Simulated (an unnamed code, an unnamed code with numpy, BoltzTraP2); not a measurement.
# Band extrema and thermoelectric coefficients of LiF, part 2 of 3

How do electrons and holes move in LiF? Find the band edges, their curvature and the transport coefficients against doping.

unnamed code; DFT LDA, scalar-relativistic, plane waves, PAW.

So far, gap on the ground-state mesh (eV): step 2 (a first look on a coarse mesh) 7.60; step 3 (relaxing cell and atoms, k-mesh 9×9×6, smearing width 0.02 eV) 7.84. The relaxed cell has a = 3.029, c = 4.659 Å (conventional setting).

**4. Tighter thresholds**

The runs that follow take small differences, which need a base closer to rest than an ordinary relaxation gives.

Input file input.yaml:

```yaml
crystal:
  lattice:
    - [3.0293214283, 0.0, 0.0]
    - [-1.5146607141, 2.6234693131, 0.0]
    - [0.0, 0.0, 4.6590731672]
  atoms:
    - { symbol: Li, position: [0.3333333333, 0.6666666667, 0.3839139501] }
    - { symbol: Li, position: [0.6666666667, 0.3333333333, 0.8839139501] }
    - { symbol: F, position: [0.3333333333, 0.6666666667, 0.9910840499] }
    - { symbol: F, position: [0.6666666667, 0.3333333333, 0.4910840499] }
kpoints:
  mp_grid: { grid: [9, 9, 6] }
hamiltonian:
  xc: lda
scf:
  occupations: { method: fixed }
output:
  forces: true
  stress: true
  eigenvalues: true
relax:
  adjacent_minimum: "off"
  f_tol: 0.001
  max_steps: 60
  cell: { stress_tol: 0.01 }
```

The run is started by

```
> dft run input.yaml --threads 2 --pin off --max-ram 5120MiB --backend cpu --events-out ev --progress --plain --runs-dir out
```

Numbers of over 12 decimals in the logs are rounded to 6 here.

The log of the run:

```text
[...]
Crystal: 4 atoms, lattice volume = 37.027 Å³
Basis set: ecut = 420 eV, 711 PW (Γ)
Bands: 14, of which v1, the nominal top of the filled ones, is band 10 counted from 1 (9 counted from 0)
Symmetry: 12 space group operations
[...]
k-points: 48 of 486 (time reversal used)
[...]
--- Relaxed structure (5 steps of the walk, 5 accepted, 2 SCFs on fresh bases) ---
[...]
cell:  # Å, volume = 37.0208 Å³
    - [3.030517, -2.887897128788377e-11, 0]
    - [-1.515259, 2.624505, 0]
    - [0, 0, 4.654587]
  atoms:
    - { symbol: Li, position: [0.333333, 0.666667, 0.384116] }
    - { symbol: Li, position: [0.666667, 0.333333, 0.884116] }
    - { symbol: F, position: [0.333333, 0.666667, 0.990882] }
    - { symbol: F, position: [0.666667, 0.333333, 0.490882] }
[key lines of the parts left out:]
SCF converged after 4 iterations
Free energy (F): -1997.209238 eV
Fermi energy:    -0.709567 eV
P = ⅓ Tr σ = -0.0009 GPa (-0.009 kbar)
```

Wall time 8.4 s (2 threads of Arm Neoverse V2, shared host); peak memory 0.31 GiB.

Little changed from the start: no atom moved by 0.005 Å and no cell edge by 0.1 %.

This step gave:

```
free energy                         : -1997.2092 eV
pressure                            : -9.40e-4 GPa
volume per atom                     : 9.255 Å³
gap on the ground-state mesh        : 7.836 eV
direct gap on the ground-state mesh : 7.836 eV
```

**5. Bands over the whole zone**

Transport needs the bands over the whole zone. They are solved at fixed density on 21×21×12 points, with empty bands.

Input file input.yaml:

```yaml
crystal:
  lattice:
    - [3.0305173268, 0.0, 0.0]
    - [-1.5152586634, 2.6245049916, 0.0]
    - [0.0, 0.0, 4.6545873751]
  atoms:
    - { symbol: Li, position: [0.3333333333, 0.6666666667, 0.384115548] }
    - { symbol: Li, position: [0.6666666667, 0.3333333333, 0.884115548] }
    - { symbol: F, position: [0.3333333333, 0.6666666667, 0.990882452] }
    - { symbol: F, position: [0.6666666667, 0.3333333333, 0.490882452] }
kpoints:
  mp_grid: { grid: [9, 9, 6] }
  band_path:
    path:
      - [[0.0, 0.0, 0.0], [0.5, 0.0, 0.0], [0.33333333, 0.33333333, 0.0], [0.0, 0.0, 0.0], [0.0, 0.0, 0.5], [0.5, 0.0, 0.5], [0.33333333, 0.33333333, 0.5], [0.0, 0.0, 0.5]]
      - [[0.5, 0.0, 0.5], [0.5, 0.0, 0.0]]
      - [[0.33333333, 0.33333333, 0.5], [0.33333333, 0.33333333, 0.0]]
    npoints: 8
hamiltonian:
  xc: lda
scf:
  occupations: { method: gaussian, width: 0.01 }
  n_extra_bands: 10
output:
  eigenvalues: true
  boltztrap: { nscf_kmesh: [21, 21, 12] }
checkpoint:
  read: start.run
  write: ck
  compress: false
  write_wavefunctions: false
  write_every: 100000
```

The log of the run:

```text
[...]
Crystal: 4 atoms, lattice volume = 37.021 Å³
Basis set: ecut = 420 eV, 711 PW (Γ)
Bands: 20, of which v1, the nominal top of the filled ones, is band 10 counted from 1 (9 counted from 0)
Symmetry: 12 space group operations
[...]
k-points: 48 of 486 (time reversal used)
[...]
SCF iter   1: F=—  HF=-1997.209238 eV  |F-HF|=—  |Δ(HF+E_count)|=         —  Δρ=5.51e-8  dr2=5.84e-13  ethr=2.66e-8  ⟨swp⟩=3.4  Hψ=6732  notcnv=0
eigensolver tolerance schedule: the retry pair's looser diagonalisation over-reported the residual by 9120683.36 of it (diagonalisation noise at an unbounded share of the residual, at the tolerance the schedule requests for it); recorded, not acted on — ethr = c·dr2/N_el stays at c = 1.0e-1
[...]
SCF iter   2: F=-1997.209238 eV  HF=-1997.209238 eV  |F-HF|=0.00e0  |Δ(HF+E_count)|=   1.00e-9  Δρ=2.16e-8  dr2=7.59e-14  ethr=1.00e-12  ⟨swp⟩=3.3  Hψ=2089  notcnv=0
SCF 1 converged in 2 iterations: F = -1997.209238 eV  dr2 = 7.59e-14
[...]
NSCF: frozen V_eff on 75 k-points
[...]
SCF converged after 2 iterations
Free energy (F): -1997.209238 eV
[...]
Internal energy: -1997.209238 eV  (E = F + TS)
E sigma→0 (E₀):  -1997.209238 eV
Fermi energy:    3.208207 eV
[...]
--- Band table (eV; the first three rows and the last of 48) ---
  k-point 0: bands = [... 6 lower, -1.3420, -0.9501, -0.9501, -0.7096, 7.1260, 11.5408, 14.9967, 17.7068, ... 6 higher]
  k-point 1: bands = [... 6 lower, -1.3161, -0.9772, -0.9772, -0.8984, 7.3491, 11.0277, 15.4383, 17.7108, ... 6 higher]
  k-point 2: bands = [... 6 lower, -1.2449, -1.2449, -1.0489, -1.0489, 7.9728, 9.9815, 16.2995, 17.7793, ... 6 higher]
  k-point 47: bands = [... 6 lower, -2.2424, -2.2424, -1.1290, -1.1290, 11.7315, 11.7315, 12.7788, 12.7788, ... 6 higher]
```

It took 9.2 s on 2 threads; peak memory 0.34 GiB.

Electronic bands along the path, in eV, zero at the Fermi level of the run; v1 is the highest filled band, c1 the lowest empty one:

```tsv
point	v4	v3	v2	v1	c1	c2
Γ	-4.55	-4.16	-4.16	-3.92	3.92	8.33
halfway	-4.88	-4.78	-4.27	-4.13	5.23	8.89
M	-5.16	-5.14	-4.56	-4.40	7.22	8.33
halfway	-5.28	-4.82	-4.75	-4.49	7.58	8.77
K	-5.28	-5.09	-4.63	-4.63	8.04	9.36
halfway	-4.97	-4.65	-4.44	-4.20	5.63	8.96
Γ	-4.55	-4.16	-4.16	-3.92	3.92	8.33
halfway	-4.49	-4.33	-4.22	-4.22	4.41	7.32
A	-4.36	-4.36	-4.36	-4.36	5.68	5.68
halfway	-4.58	-4.58	-4.57	-4.57	6.33	6.33
L	-4.79	-4.79	-4.57	-4.57	7.16	7.16
halfway	-5.15	-5.15	-4.40	-4.40	7.66	7.66
H	-5.45	-5.45	-4.34	-4.34	8.52	8.52
halfway	-4.83	-4.83	-4.45	-4.45	6.58	6.58
A	-4.36	-4.36	-4.36	-4.36	5.68	5.68
jump to L	-4.79	-4.79	-4.57	-4.57	7.16	7.16
halfway	-5.05	-4.93	-4.52	-4.46	7.17	7.68
M	-5.16	-5.14	-4.56	-4.40	7.22	8.33
jump to H	-5.45	-5.45	-4.34	-4.34	8.52	8.52
halfway	-5.38	-5.30	-4.47	-4.47	8.17	9.04
K	-5.28	-5.09	-4.63	-4.63	8.04	9.36
```

The electronic bands as a text plot (rows in eV, shown from -6.0 to 5.7 only):

```
    5.4 |   +            +        +
    5.0 |                 ++     +
    4.5 | ++                +   +
    4.0 |+                   +++
    3.5 |
    3.0 |
    2.5 |
    2.0 |
    1.6 |
    1.1 |
    0.6 |
    0.1 |
   -0.4 |
   -0.9 |
   -1.4 |
   -1.8 |
   -2.3 |
   -2.8 |
   -3.3 |
   -3.8 |**                 ***
   -4.3 |**********    ***************     ********************
   -4.8 |*****  **************** *   *******       **   *****  **
   -5.2 |   ************* **      ****      ******* ****  *******
   -5.7 |             ****            **************    ***  *
         Γ      M    K        Γ   A       L    H       A|L M|H  K
```

On this path the gap is direct, 7.84 eV, with the valence top at Γ and the conduction bottom at Γ.

**6. Effective masses**

Central differences along 13 directions give the curvature at each extremum. Two step lengths are used, which the caption names.

input.yaml, the sections that differ from step 5:

```yaml
kpoints:
  mp_grid: { grid: [9, 9, 6] }
output:
  eigenvalues: true
  eigenstates:
    kpoints:
      - [0.0, 0.0, 0.0]
      - [0.003858575, -0.001929287, 0.0]
      - [0.0, 0.003341624, 0.0]
      - [0.0, 0.0, 0.005926405]
      - [0.002728424, 0.000998673, 0.0]
      - [0.002728424, -0.003727097, 0.0]
      - [0.002728424, -0.001364212, 0.004190601]
      - [0.002728424, -0.001364212, -0.004190601]
      [... 98 more points cut here ...]
# crystal, hamiltonian, scf, checkpoint: as in step 5
```

The log of the run:

```text
[...]
Crystal: 4 atoms, lattice volume = 37.021 Å³
Basis set: ecut = 420 eV, 711 PW (Γ)
Bands: 20, of which v1, the nominal top of the filled ones, is band 10 counted from 1 (9 counted from 0)
Symmetry: 12 space group operations
[...]
k-points: 48 of 486 (time reversal used)
[...]
SCF iter   2: F=-1997.209238 eV  HF=-1997.209238 eV  |F-HF|=0.00e0  |Δ(HF+E_count)|=   1.00e-9  Δρ=2.16e-8  dr2=7.59e-14  ethr=1.00e-12  ⟨swp⟩=3.3  Hψ=2089  notcnv=0
SCF 1 converged in 2 iterations: F = -1997.209238 eV  dr2 = 7.59e-14
[...]
SCF converged after 2 iterations
Free energy (F): -1997.209238 eV
[...]
Internal energy: -1997.209238 eV  (E = F + TS)
E sigma→0 (E₀):  -1997.209238 eV
Fermi energy:    3.208207 eV
[...]
--- Band table (eV; the first three rows and the last of 48) ---
  k-point 0: bands = [... 6 lower, -1.3420, -0.9501, -0.9501, -0.7096, 7.1260, 11.5408, 14.9967, 17.7068, ... 6 higher]
  k-point 1: bands = [... 6 lower, -1.3161, -0.9772, -0.9772, -0.8984, 7.3491, 11.0277, 15.4383, 17.7108, ... 6 higher]
  k-point 2: bands = [... 6 lower, -1.2449, -1.2449, -1.0489, -1.0489, 7.9728, 9.9815, 16.2995, 17.7793, ... 6 higher]
  k-point 47: bands = [... 6 lower, -2.2424, -2.2424, -1.1290, -1.1290, 11.7315, 11.7315, 12.7788, 12.7788, ... 6 higher]
```

The job ended after 3.7 s (2 threads; peak memory 0.29 GiB).

This step gave:

| Quantity | Value |
| --- | --- |
| gap | 7.835 eV |
| least direct gap at the extrema | 7.835 eV |

Principal masses from central differences at 0.008 and 0.03 1/Å; none where several bands meet, where no mass tensor could be fitted or where the gap at the point is too small for a parabola. Band extrema:

```tsv
band	point	k1	k2	k3	valleys in the zone	degeneracy	E - E_VBM (eV)	direct gap there (eV)	m1 (m_e)	m2 (m_e)	m3 (m_e)	DOS mass of one valley (m_e)	conductivity mass (m_e)	non-parabolicity (1/eV)
conduction	Γ	0	0	0	1	1	7.835	7.835	0.847	0.882	0.882	0.87	0.87	-
valence	Γ	0	0	0	1	1	0	7.835	0.995	6.16	6.2	3.36	2.26	-
```

Cartesian directions of the cell. Directional masses, by row:

```tsv
band	point	branch from the edge	offset from the edge (eV)	m along 100 (m_e)	m along 010 (m_e)	m along 001 (m_e)	m along 110 (m_e)	m along 101 (m_e)	m along 011 (m_e)	m along 111 (m_e)
conduction	Γ	1	0	0.882	0.882	0.847	0.882	0.865	0.864	0.87
valence	Γ	1	0	6.19	6.08	0.992	6.14	1.72	1.72	2.26
```

Band alignment, in eV, zero at the valence-band maximum:

```tsv
	energy (eV)
conduction Γ	7.84
valence Γ	0.00
```

The refined gap is 7.835 eV, within a few meV of the value on the ground-state mesh.

**7. Transport from the interpolated bands**

The bands are interpolated by star functions and summed on a fine mesh. With rigid bands and one relaxation time τ, the Seebeck coefficient is free of τ and the conductivities scale with it.

This step: DFT LDA, scalar-relativistic, plane waves, PAW (unnamed code with numpy post-processing).

This step gave:

| Property | Result |
| --- | --- |
| hole density-of-states mass at 300 K | 3.77 m_e, all valleys |
| electron density-of-states mass at 300 K | 0.886 m_e, all valleys; rough where light |
| gap used | 7.835 eV |

Rigid bands, constant relaxation time; rows that the mesh does not resolve are left out; y agrees with x. Transport, by row, the first 40 of 48 rows:

```tsv
T (K)	doping (cm^-3, + holes)	mu - E_VBM (eV)	S x (uV/K)	S z (uV/K)	sigma/tau x (1/(Ω m s))	sigma/tau z (1/(Ω m s))	kappa_e/tau x (W/(m K s))	kappa_e/tau z (W/(m K s))	S² sigma/tau x (W/(m K² s))	S² sigma/tau z (W/(m K² s))	R_H, B along z (cm³/C)	Lorenz number (1e-8 V²/K²)	conductivity mass (m_e)	minority/majority carriers	mean S with tau ~ 1/DOS (uV/K)
300	-1.00e21	8.229	-27.4	-28.9	2.85e19	2.92e19	2.05e14	2.12e14	2.13e10	2.43e10	-0.00625	2.41	0.982	1.10e-139	-16.6
300	-3.00e20	8.015	-58.3	-56.1	9.06e18	9.47e18	6.27e13	6.52e13	3.08e10	2.98e10	-0.0208	2.3	0.919	1.40e-135	-36.3
300	-1.00e20	7.917	-110.6	-110.3	3.09e18	3.28e18	1.97e13	2.05e13	3.78e10	3.99e10	-0.0625	2.11	0.894	1.80e-133	-79.3
300	-3.00e19	7.858	-193	-194.4	9.35e17	9.86e17	5.48e12	5.72e12	3.48e10	3.73e10	-0.208	1.95	0.888	6.10e-132	-154.7
300	-1.00e19	7.821	-280.7	-282.6	3.13e17	3.28e17	1.77e12	1.84e12	2.47e10	2.62e10	-0.625	1.88	0.886	7.60e-131	-238.9
300	-3.00e18	7.787	-381.9	-383.9	9.40e16	9.84e16	5.23e11	5.46e11	1.37e10	1.45e10	-2.08	1.85	0.886	9.50e-130	-338.6
300	-1.00e18	7.757	-475.9	-477.9	3.13e16	3.28e16	1.74e11	1.81e11	7.10e9	7.49e9	-6.24	1.85	0.885	8.80e-129	-432.1
300	-1.00e17	7.697	-674	-676	3.14e15	3.28e15	1.73e10	1.81e10	1.42e9	1.50e9	-62.4	1.84	0.885	9.00e-127	-629.9
300	1.00e17	0.1943	869.8	849.2	4.12e14	2.08e15	2.50e9	1.01e10	3.12e8	1.50e9	62.9	1.74	2.91	9.00e-127	799.6
300	1.00e18	0.1348	671.4	650.8	4.12e15	2.08e16	2.50e10	1.01e11	1.86e9	8.80e9	6.29	1.74	2.91	9.00e-129	601.2
300	3.00e18	0.1063	576.8	556.2	1.24e16	6.23e16	7.51e10	3.03e11	4.11e9	1.93e10	2.1	1.74	2.91	9.90e-130	506.7
300	1.00e19	0.0748	473.5	452.8	4.12e16	2.07e17	2.51e11	1.01e12	9.23e9	4.25e10	0.629	1.74	2.92	8.80e-131	403.4
300	3.00e19	0.0455	379.9	359	1.23e17	6.18e17	7.54e11	3.04e12	1.78e10	7.97e10	0.21	1.75	2.93	9.50e-132	310.1
300	1.00e20	0.0112	280.1	258.5	4.10e17	2.02e18	2.54e12	1.01e13	3.21e10	1.35e11	0.0629	1.79	2.98	7.50e-133	210.7
300	3.00e20	-0.0258	195.7	172.4	1.22e18	5.75e18	7.80e12	3.03e13	4.65e10	1.71e11	0.021	1.87	3.1	6.00e-134	127.4
300	1.00e21	-0.0831	120.3	93.6	3.95e18	1.63e19	2.72e13	9.62e13	5.71e10	1.43e11	0.00626	2.08	3.5	2.00e-135	54.6
600	-1.00e21	8.223	-54	-56.5	2.83e19	2.93e19	3.93e14	4.12e14	8.27e10	9.35e10	-0.00625	2.32	0.984	5.30e-70	-33.3
600	-3.00e20	8.004	-108.7	-106.8	8.97e18	9.31e18	1.14e14	1.19e14	1.06e11	1.06e11	-0.0208	2.13	0.931	1.20e-67	-74.5
600	-1.00e20	7.892	-182	-180.2	3.04e18	3.20e18	3.60e13	3.74e13	1.01e11	1.04e11	-0.0625	1.96	0.91	3.20e-66	-140.7
600	-3.00e19	7.809	-276.9	-275.8	9.20e17	9.68e17	1.04e13	1.08e13	7.05e10	7.37e10	-0.208	1.88	0.903	5.30e-65	-232.1
600	-1.00e19	7.746	-368.9	-368.1	3.07e17	3.23e17	3.44e12	3.55e12	4.18e10	4.38e10	-0.625	1.85	0.901	5.30e-64	-322.9
600	-3.00e18	7.682	-471.7	-471	9.23e16	9.71e16	1.03e12	1.06e12	2.05e10	2.15e10	-2.08	1.84	0.901	6.20e-63	-425.2
600	-1.00e18	7.625	-566.1	-565.4	3.08e16	3.24e16	3.42e11	3.53e11	9.86e9	1.03e10	-6.25	1.84	0.9	5.60e-62	-519.5
600	-1.00e17	7.505	-764.4	-763.7	3.08e15	3.24e15	3.41e10	3.52e10	1.80e9	1.89e9	-62.5	1.84	0.9	5.70e-60	-717.7
600	1.00e17	0.4517	996.5	950.1	3.87e14	1.51e15	5.98e9	1.64e10	3.85e8	1.36e9	64.6	2.07	3.71	5.70e-60	889.4
600	1.00e18	0.3327	798.1	751.7	3.87e15	1.51e16	5.98e10	1.64e11	2.47e9	8.51e9	6.46	2.07	3.71	5.70e-62	691
600	3.00e18	0.2758	703.4	657	1.16e16	4.52e16	1.79e11	4.92e11	5.75e9	1.95e10	2.15	2.07	3.71	6.30e-63	596.4
600	1.00e19	0.2134	599.9	553.4	3.87e16	1.50e17	5.98e11	1.64e12	1.39e10	4.61e10	0.646	2.07	3.71	5.60e-64	492.8
600	3.00e19	0.1561	505.7	459.2	1.16e17	4.50e17	1.79e12	4.92e12	2.97e10	9.48e10	0.215	2.08	3.72	6.20e-65	398.5
600	1.00e20	0.0922	403.8	357	3.86e17	1.48e18	5.99e12	1.64e13	6.30e10	1.89e11	0.0646	2.1	3.75	5.40e-66	296.1
600	3.00e20	0.0307	314	266.7	1.15e18	4.29e18	1.81e13	4.90e13	1.14e11	3.05e11	0.0216	2.15	3.85	5.50e-67	205.1
600	1.00e21	-0.0463	226	177.5	3.78e18	1.28e19	6.08e13	1.61e14	1.93e11	4.04e11	0.00655	2.31	4.15	3.70e-68	112.8
900	-1.00e21	8.214	-79	-81.6	2.81e19	2.92e19	5.58e14	5.86e14	1.75e11	1.95e11	-0.00625	2.21	0.99	1.50e-46	-50.5
900	-3.00e20	7.982	-148.4	-147.8	8.84e18	9.17e18	1.61e14	1.70e14	1.95e11	2.00e11	-0.0208	2.03	0.945	1.00e-44	-108.1
900	-1.00e20	7.852	-230	-228.7	3.00e18	3.13e18	5.16e13	5.42e13	1.58e11	1.64e11	-0.0625	1.92	0.927	1.60e-43	-184.6
900	-3.00e19	7.742	-328.7	-327.4	9.04e17	9.46e17	1.52e13	1.59e13	9.77e10	1.01e11	-0.208	1.87	0.921	2.20e-42	-281.1
900	-1.00e19	7.652	-421.9	-420.7	3.02e17	3.16e17	5.03e12	5.27e12	5.37e10	5.59e10	-0.625	1.85	0.919	2.10e-41	-373.6
900	-3.00e18	7.557	-525.1	-523.9	9.06e16	9.48e16	1.51e12	1.58e12	2.50e10	2.60e10	-2.08	1.85	0.919	2.40e-40	-476.5
900	-1.00e18	7.471	-619.6	-618.4	3.02e16	3.16e16	5.02e11	5.25e11	1.16e10	1.21e10	-6.25	1.85	0.919	2.20e-39	-571
900	-1.00e17	7.292	-818	-816.8	3.02e15	3.16e15	5.01e10	5.25e10	2.02e9	2.11e9	-62.5	1.84	0.919	2.20e-37	-769.3
```

Mean of the diagonal. Table of Seebeck coefficient by p-type doping:

```tsv
p-type doping (cm^-3)	300 K (μV/K)	600 K (μV/K)	900 K (μV/K)
1.0e17	863	981	1074
1.0e18	664	783	876
3.0e18	570	688	781
1.0e19	467	584	678
3.0e19	373	490	583
1.0e20	273	388	480
3.0e20	188	298	388
1.0e21	111	210	293
```

The density of states has structure finer than the step of the table below, so its rows give means over 0.5 eV, whole bins alone (the curve runs from -1.5 to 9.3 eV). Peaks (eV: height): -0.98: 7.98, -0.50: 12.5.

The density of states by energy, zero at the valence-band maximum; means over each step:

energy (eV), density of states (states/eV/cell) and a bar:
```
     -1.0        6.5 #######################
     -0.5        8.5 ##############################
      0.0        0.5 ##
      0.5        0.0 
      1.0        0.0 
      1.5        0.0 
      2.0        0.0 
      2.5        0.0 
      3.0        0.0 
      3.5        0.0 
      4.0        0.0 
      4.5        0.0 
      5.0        0.0 
      5.5        0.0 
      6.0        0.0 
      6.5        0.0 
      7.0        0.0 
      7.5        0.0 
      8.0        0.1 
      8.5        0.2 #
      9.0        0.3 #
```

Settings: bands on 21×21×12 points, 2118 star functions (5 a point), sums on 121×121×70; no shift of the gap.

The thermal density-of-states mass of electrons, 0.89 mₑ, agrees with 0.87 mₑ from the curvature and the valley count.

(Part 2 of 3 ends here.)

[Launcher and loader lines and one remark on files are left out of these logs.]

[Logs are printed without paths, hosts, clocks, repeated set-up lines and the standing remarks that a program may print on its own settings, such as how far it seeks lower states.]

[Hosts, paths, dates, database ids (printed as entryN), source tags and the programs' standing remarks are cut or masked in the printed files.]
